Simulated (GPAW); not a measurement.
## AlH3 (R-3c): changed settings of a GW run in GPAW

Aim: change inputs of a GW run on AlH3 (R-3c) and see what moves.

Program: GPAW 26.7.0. Level of theory: LDA and many-body steps on it, plane waves. Results are calculated unless marked as measured.

### 1. Set-up

It takes space group R-3c (No. 167, trigonal). Conventional cell: a = 4.449 Å, b = 4.449 Å, c = 11.804 Å, α = 90.00°, β = 90.00°, γ = 120.00°. Nearest to Al lie 6 H at 1.72 Å. H has 2 Al at 1.72 Å nearest. Farther neighbours are not listed.

As a file:

```xyz
8
Lattice="2.2247 1.2844 3.9346 -2.2247 1.2844 3.9346 0.0000 -2.5688 3.9346" Properties=species:S:1:pos:R:3 pbc="T T T"
Al    0.0000    0.0000    0.0000
Al    0.0000    0.0000    5.9019
H     0.5695    1.2844    6.8855
H    -1.3971   -0.1490    6.8855
H     0.8276   -1.1354    6.8855
H    -0.5695   -1.2844    4.9182
H     1.3971    0.1490    4.9182
H    -0.8276    1.1354    4.9182
```

The cell and positions come from the Crystallography Open Database and are kept as given unless a step says otherwise.

### 2. Base

This step: GPAW 26.7.0; G0W0 on LDA, plane waves, PAW.

Now the one-shot GW correction: screening in the RPA, then the self-energy of the levels asked for.

Contents of run.py:

```python
import json
import numpy as np
from gpaw.mpi import world
from gpaw.response.g0w0 import G0W0

gw = G0W0('full.gpw',
    filename='gw',
    kpts=[0, 4],
    bands=(4, 8),
    ecut=39,
    nbands=37,
    integrate_gamma='WS',
    ppa=True)
gw.calculate()
res = {mode: {k: v for k, v in r.items() if k != 'sigma_eskwn'}
       for mode, r in gw.all_results.items()}

if world.rank == 0:
    with open('result.json', 'w') as f:
        json.dump(res, f, default=lambda x: x.tolist())
```

The run is started by

```sh
> mpirun -n 4 gpaw python run.py
```

Numbers of over 12 decimals in the logs are rounded to 6 here.

Log:

```text
Using integrator: PointIntegrator
FrequencyGridDescriptor(from 0.000+0.000j to 0.000+27.211j eV, 2 points)
Nonperiodic BCs:  [False False False]
Using integrator: PointIntegrator
FrequencyGridDescriptor(from 0.000+0.000j to 0.000+27.211j eV, 2 points)
Nonperiodic BCs:  [False False False]
  ___  _ _ _
 |   || | | |
 | | || | | |
 |__ ||_____|
 |___|

BZ k-points: Symmetries present (total): 6

  [... matrices ...]
64 k-points: 4 x 4 x 4 Monkhorst-Pack grid + [1/8,1/8,1/8]
14 k-points in the irreducible part of the Brillouin zone
       k-points in crystal coordinates                weights
   0:     0.00000000    0.00000000    0.00000000          1/64
   1:     0.25000000    0.00000000   -0.25000000          6/64
   2:     0.25000000    0.00000000    0.00000000          6/64
   3:     0.25000000    0.25000000   -0.25000000          6/64
   4:     0.25000000    0.25000000    0.00000000          6/64
   5:     0.25000000    0.25000000    0.25000000          2/64
   6:     0.50000000    0.00000000    0.00000000          3/64
   7:     0.50000000    0.00000000    0.25000000          6/64
   8:     0.50000000    0.25000000   -0.25000000          6/64
   9:     0.50000000    0.25000000    0.00000000          6/64
          ...
  13:     0.50000000    0.50000000    0.50000000          1/64

Distributing spins, k-points and bands (1 x 2 x 4) over 4 processes
Number of blocks: 1

Quasi particle states:
k-points (IBZ indices): [0, 4]
Band range: (4, 8)
  [... matrices ...]
Computational parameters:
Plane wave cut-off: 39 eV
Number of bands: 37
Coulomb cutoff: None
Broadening: 0.1 eV

fxc modes: GW
Kernel: RPA
Using Godby-Needs plasmon-pole approximation:
  Fitting energy: i*E0, E0 = 1.000 Hartree
Summing all q:

Calculating screened Coulomb potential
No Coulomb truncation
FrequencyGridDescriptor(from 0.000+0.000j to 0.000+27.211j eV, 2 points)
Removing empty qpoint cache files...

Calculating chi0 body with:
    Ground state adapter containing:
    Number of spins: 1
    Number of kpoints: 64
    Number of irreducible kpoints: 14
    Number of completely occupied states: 6
    Number of partially occupied states: 6
    Occupied states memory: 1.802032 M / cpu

    Linear response parametrization:
    q_c: [0.0, 0.0, 0.0]
    Number of frequency points: 2
    Planewave cutoff: 39.0
    Number of bands: 37
    Number of planewaves: 35
    Broadening (eta): 1e-06
    comm.size: 4
    kncomm.size: 4
    blockcomm.size: 1

    Memory estimate of potentially large arrays:
        chi0_wGG: 0.037384 M / cpu
Integrating chi0 body.

Symmetries of q_c:
    Direct symmetries (Uq -> q): 6
    Indirect symmetries (TUq -> q): 0
In total 6 allowed symmetries.

  [... matrices ...]
14 groups of equivalent kpoints. 78.125% reduction.

Integral kind: response function
Integrating chi0 head and wings.

Symmetries of q_c:
    Direct symmetries (Uq -> q): 6
    Indirect symmetries (TUq -> q): 0
In total 6 allowed symmetries.

  [... matrices ...]
14 groups of equivalent kpoints. 78.125% reduction.

Integral kind: response function wings

Calculating chi0 body with:
    Ground state adapter containing:
    Number of spins: 1
    Number of kpoints: 64
    Number of irreducible kpoints: 14
    Number of completely occupied states: 6
    Number of partially occupied states: 6
    Occupied states memory: 1.802032 M / cpu

    Linear response parametrization:
[... the further q-points ...]

Results:
f:      Occupation numbers
eps:     KS-eigenvalues [eV]
vxc:     KS vxc [eV]
exx:     Exact exchange [eV]
sigma:   Self-energies [eV]
dsigma:  Self-energy derivatives
Z:       Renormalization factors
qp:      QP-energies [eV]

k-point 0 (0): (0.000, 0.000, 0.000)                GW
band       f     eps     vxc     exx   sigma  dsigma       Z      qp
                                                                   GW
   4   1.000   0.511 -11.891 -15.286   2.552  -0.251   0.800  -0.164
   5   1.000   0.511 -11.891 -15.286   2.552  -0.251   0.800  -0.164
   6   0.000   2.518 -12.899  -8.374  -2.838  -0.234   0.811   3.886
   7   0.000   6.178  -8.528  -3.651  -3.622  -0.221   0.819   7.206

k-point 1 (4): (0.250, 0.250, 0.000)                GW
band       f     eps     vxc     exx   sigma  dsigma       Z      qp
                                                                   GW
   4   1.000  -1.386 -11.657 -15.511   2.883  -0.276   0.784  -2.148
   5   1.000   0.559 -11.704 -14.965   2.449  -0.249   0.801  -0.091
   6   0.000   4.706 -12.820  -8.074  -3.068  -0.241   0.806   6.060
   7   0.000   6.043  -8.873  -4.155  -3.491  -0.222   0.818   7.047
```

Wall time 26 s (4 MPI ranks of Arm Neoverse V1, shared host); peak memory 1.2 GiB.

This step gave:

```yaml
g0w0_gap_on_the_points_computed: 3.977 eV
least_direct_g0w0_gap_on_the_computed_points: 4.049 eV
z_at_the_valence_top: 0.8005
z_at_the_conduction_bottom: 0.8105
starting_gap_on_the_mesh: 1.959 eV
k_of_the_valence_top: 0.25, 0.25, 0
k_of_the_conduction_bottom: 0, 0, 0
```

The gap on the mesh goes from 1.96 eV to 3.98 eV, a correction of +2.02 eV.

### 3. Fewer bands

Changes to run.py since step 2:

```diff
@@ -9,4 +9,4 @@
     bands=(4, 8),
-    ecut=39,
-    nbands=37,
+    ecut=52,
+    nbands=10,
     integrate_gamma='WS',
```

The run is started by

```sh
> mpirun -n 4 gpaw python run.py
```

Log:

```text
Using integrator: PointIntegrator
FrequencyGridDescriptor(from 0.000+0.000j to 0.000+27.211j eV, 2 points)
Nonperiodic BCs:  [False False False]
Using integrator: PointIntegrator
FrequencyGridDescriptor(from 0.000+0.000j to 0.000+27.211j eV, 2 points)
Nonperiodic BCs:  [False False False]
  ___  _ _ _
 |   || | | |
 | | || | | |
 |__ ||_____|
 |___|

BZ k-points: Symmetries present (total): 6

  [... matrices ...]
64 k-points: 4 x 4 x 4 Monkhorst-Pack grid + [1/8,1/8,1/8]
14 k-points in the irreducible part of the Brillouin zone
       k-points in crystal coordinates                weights
   0:     0.00000000    0.00000000    0.00000000          1/64
   1:     0.25000000    0.00000000   -0.25000000          6/64
   2:     0.25000000    0.00000000    0.00000000          6/64
[...]
9:     0.50000000    0.25000000    0.00000000          6/64
          ...
  13:     0.50000000    0.50000000    0.50000000          1/64

Distributing spins, k-points and bands (1 x 2 x 4) over 4 processes
Number of blocks: 1

Quasi particle states:
k-points (IBZ indices): [0, 4]
Band range: (4, 8)
  [... matrices ...]
Computational parameters:
Plane wave cut-off: 52 eV
Number of bands: 10
Coulomb cutoff: None
Broadening: 0.1 eV

fxc modes: GW
Kernel: RPA
Using Godby-Needs plasmon-pole approximation:
  Fitting energy: i*E0, E0 = 1.000 Hartree
Summing all q:

Calculating screened Coulomb potential
No Coulomb truncation
FrequencyGridDescriptor(from 0.000+0.000j to 0.000+27.211j eV, 2 points)
Removing empty qpoint cache files...

Calculating chi0 body with:
    Ground state adapter containing:
    Number of spins: 1
    Number of kpoints: 64
    Number of irreducible kpoints: 14
    Number of completely occupied states: 6
    Number of partially occupied states: 6
[...]
Number of frequency points: 2
    Planewave cutoff: 52.0
    Number of bands: 10
    Number of planewaves: 59
    Broadening (eta): 1e-06
    comm.size: 4
    kncomm.size: 4
    blockcomm.size: 1

    Memory estimate of potentially large arrays:
        chi0_wGG: 0.106232 M / cpu
Integrating chi0 body.

Symmetries of q_c:
    Direct symmetries (Uq -> q): 6
    Indirect symmetries (TUq -> q): 0
In total 6 allowed symmetries.

  [... matrices ...]
14 groups of equivalent kpoints. 78.125% reduction.

Integral kind: response function
Integrating chi0 head and wings.

Symmetries of q_c:
    Direct symmetries (Uq -> q): 6
    Indirect symmetries (TUq -> q): 0
In total 6 allowed symmetries.

  [... matrices ...]
14 groups of equivalent kpoints. 78.125% reduction.

Integral kind: response function wings

Calculating chi0 body with:
    Ground state adapter containing:
    Number of spins: 1
    Number of kpoints: 64
    Number of irreducible kpoints: 14
    Number of completely occupied states: 6
    Number of partially occupied states: 6
    Occupied states memory: 1.802032 M / cpu

    Linear response parametrization:
[... the further q-points ...]

Results:
f:      Occupation numbers
eps:     KS-eigenvalues [eV]
vxc:     KS vxc [eV]
exx:     Exact exchange [eV]
sigma:   Self-energies [eV]
dsigma:  Self-energy derivatives
Z:       Renormalization factors
qp:      QP-energies [eV]

k-point 0 (0): (0.000, 0.000, 0.000)                GW
band       f     eps     vxc     exx   sigma  dsigma       Z      qp
                                                                   GW
   4   1.000   0.511 -11.891 -15.286   2.770  -0.237   0.809   0.005
   5   1.000   0.511 -11.891 -15.286   2.768  -0.237   0.809   0.004
   6   0.000   2.518 -12.899  -8.374  -1.496  -0.201   0.833   5.041
[...]
k-point 1 (4): (0.250, 0.250, 0.000)                GW
band       f     eps     vxc     exx   sigma  dsigma       Z      qp
                                                                   GW
[...]
6   0.000   4.706 -12.820  -8.074  -1.582  -0.201   0.833   7.342
   7   0.000   6.043  -8.873  -4.155  -1.514  -0.152   0.868   8.825
```

Wall time 10 s (4 MPI ranks); peak memory 1.2 GiB.

This step gave:

| Quantity | Value |
| --- | --- |
| G0W0 gap on the points computed | 4.932 eV |
| least direct G0W0 gap on the computed points | 5.036 eV |
| Z at the valence top | 0.8097 |
| Z at the conduction bottom | 0.8327 |
| starting gap on the mesh | 1.959 eV |
| k of the valence top | 0.25, 0.25, 0 |
| k of the conduction bottom | 0, 0, 0 |

### 4. Response cutoff of 2 eV

Changes to run.py since step 3:

```diff
@@ -9,4 +9,4 @@
     bands=(4, 8),
-    ecut=52,
-    nbands=10,
+    ecut=2,
+    nbands=26,
     integrate_gamma='WS',
```

The run is started by

```sh
> mpirun -n 4 gpaw python run.py
```

Log:

```text
Using integrator: PointIntegrator
FrequencyGridDescriptor(from 0.000+0.000j to 0.000+27.211j eV, 2 points)
Nonperiodic BCs:  [False False False]
Using integrator: PointIntegrator
FrequencyGridDescriptor(from 0.000+0.000j to 0.000+27.211j eV, 2 points)
Nonperiodic BCs:  [False False False]
  ___  _ _ _
 |   || | | |
 | | || | | |
 |__ ||_____|
 |___|

BZ k-points: Symmetries present (total): 6

  [... matrices ...]
64 k-points: 4 x 4 x 4 Monkhorst-Pack grid + [1/8,1/8,1/8]
14 k-points in the irreducible part of the Brillouin zone
       k-points in crystal coordinates                weights
   0:     0.00000000    0.00000000    0.00000000          1/64
   1:     0.25000000    0.00000000   -0.25000000          6/64
   2:     0.25000000    0.00000000    0.00000000          6/64
[...]
9:     0.50000000    0.25000000    0.00000000          6/64
          ...
  13:     0.50000000    0.50000000    0.50000000          1/64

Distributing spins, k-points and bands (1 x 2 x 4) over 4 processes
Number of blocks: 1

Quasi particle states:
k-points (IBZ indices): [0, 4]
Band range: (4, 8)
  [... matrices ...]
Computational parameters:
Plane wave cut-off: 2 eV
Number of bands: 26
Coulomb cutoff: None
Broadening: 0.1 eV

fxc modes: GW
Kernel: RPA
Using Godby-Needs plasmon-pole approximation:
  Fitting energy: i*E0, E0 = 1.000 Hartree
Summing all q:

Calculating screened Coulomb potential
No Coulomb truncation
FrequencyGridDescriptor(from 0.000+0.000j to 0.000+27.211j eV, 2 points)
Removing empty qpoint cache files...

Calculating chi0 body with:
    Ground state adapter containing:
    Number of spins: 1
    Number of kpoints: 64
    Number of irreducible kpoints: 14
    Number of completely occupied states: 6
    Number of partially occupied states: 6
    Occupied states memory: 1.802032 M / cpu

    Linear response parametrization:
    q_c: [0.0, 0.0, 0.0]
    Number of frequency points: 2
    Planewave cutoff: 2.0
    Number of bands: 26
    Number of planewaves: 1
    Broadening (eta): 1e-06
    comm.size: 4
    kncomm.size: 4
    blockcomm.size: 1

    Memory estimate of potentially large arrays:
        chi0_wGG: 3.0517578125e-05 M / cpu
Integrating chi0 body.

Symmetries of q_c:
    Direct symmetries (Uq -> q): 6
    Indirect symmetries (TUq -> q): 0
In total 6 allowed symmetries.

  [... matrices ...]
14 groups of equivalent kpoints. 78.125% reduction.

Integral kind: response function
Integrating chi0 head and wings.

Symmetries of q_c:
    Direct symmetries (Uq -> q): 6
    Indirect symmetries (TUq -> q): 0
In total 6 allowed symmetries.

  [... matrices ...]
14 groups of equivalent kpoints. 78.125% reduction.

Integral kind: response function wings

Calculating chi0 body with:
    Ground state adapter containing:
    Number of spins: 1
    Number of kpoints: 64
    Number of irreducible kpoints: 14
    Number of completely occupied states: 6
    Number of partially occupied states: 6
    Occupied states memory: 1.802032 M / cpu

    Linear response parametrization:
    q_c: [0.25, 0.0, -0.25]
    Number of frequency points: 2
    Planewave cutoff: 2.0
    Number of bands: 26
    Number of planewaves: 1
    Broadening (eta): 1e-06
    comm.size: 4
    kncomm.size: 4
    blockcomm.size: 1

    Memory estimate of potentially large arrays:
        chi0_wGG: 3.0517578125e-05 M / cpu
Integrating chi0 body.

Symmetries of q_c:
    Direct symmetries (Uq -> q): 1
    Indirect symmetries (TUq -> q): 0
In total 1 allowed symmetries.

  [... matrices ...]
64 groups of equivalent kpoints. 0.0% reduction.

Integral kind: response function

[... 2 further calls ...]

--- the script ended with ---
ValueError: zero-size array to reduction operation maximum which has no identity
```

Elapsed: 16 s, on 4 MPI ranks; peak memory 0.95 GiB.

The run stopped with an error after 16 s.

The program's words: ValueError: zero-size array to reduction operation maximum which has no identity

The fault put into this input: response cutoff of 2 eV.

### 5. The runs together

Times are wall times on 4 MPI ranks of Arm Neoverse V1, shared host, good to a factor of about two.

| run | mesh | bands | screening cutoff (eV) | DFT gap (eV) | gap on the mesh (eV) | direct (eV) | time |
| --- | --- | --- | --- | --- | --- | --- | --- |
| base | 4×4×4 | 37 | 39 | 1.959 | 3.977 | 4.049 | 26 s |
| fewer bands | 4×4×4 | 10 | 52 | 1.959 | 4.932 | 5.036 | 10 s |

### 6. What came out

```
base         : 3.977 eV
fewer bands  : 4.932 eV
known limits : not at the basis limit
```

**Reading.** Fewer bands: +0.955 eV against base (keys changed: ecut_chi and nbands; the shift is their joint effect). Bands and cutoff are finite, so the gap is not at the basis limit. The miss can reach some tenths of an eV and take either sign; the mesh is an error of its own. These stock PAW sets were not made for GW. In the G0W0 runs levels were corrected at 2 k points alone, so a gap called «on the mesh» is the least over those, and an edge elsewhere would be missed.

[Paths, hosts, dates, memory and timing lines, banners, echoed tables and standing remarks are left out of the program output.]

[Logs are printed without paths, hosts, clocks, repeated set-up lines and the standing remarks that a program may print on its own settings, such as how far it seeks lower states.]

[Runs of the session that timed out or met a known fault of the program may be left out.]

[Hosts, paths, dates, database ids (printed as entryN), source tags and the programs' standing remarks are cut or masked in the printed files.]
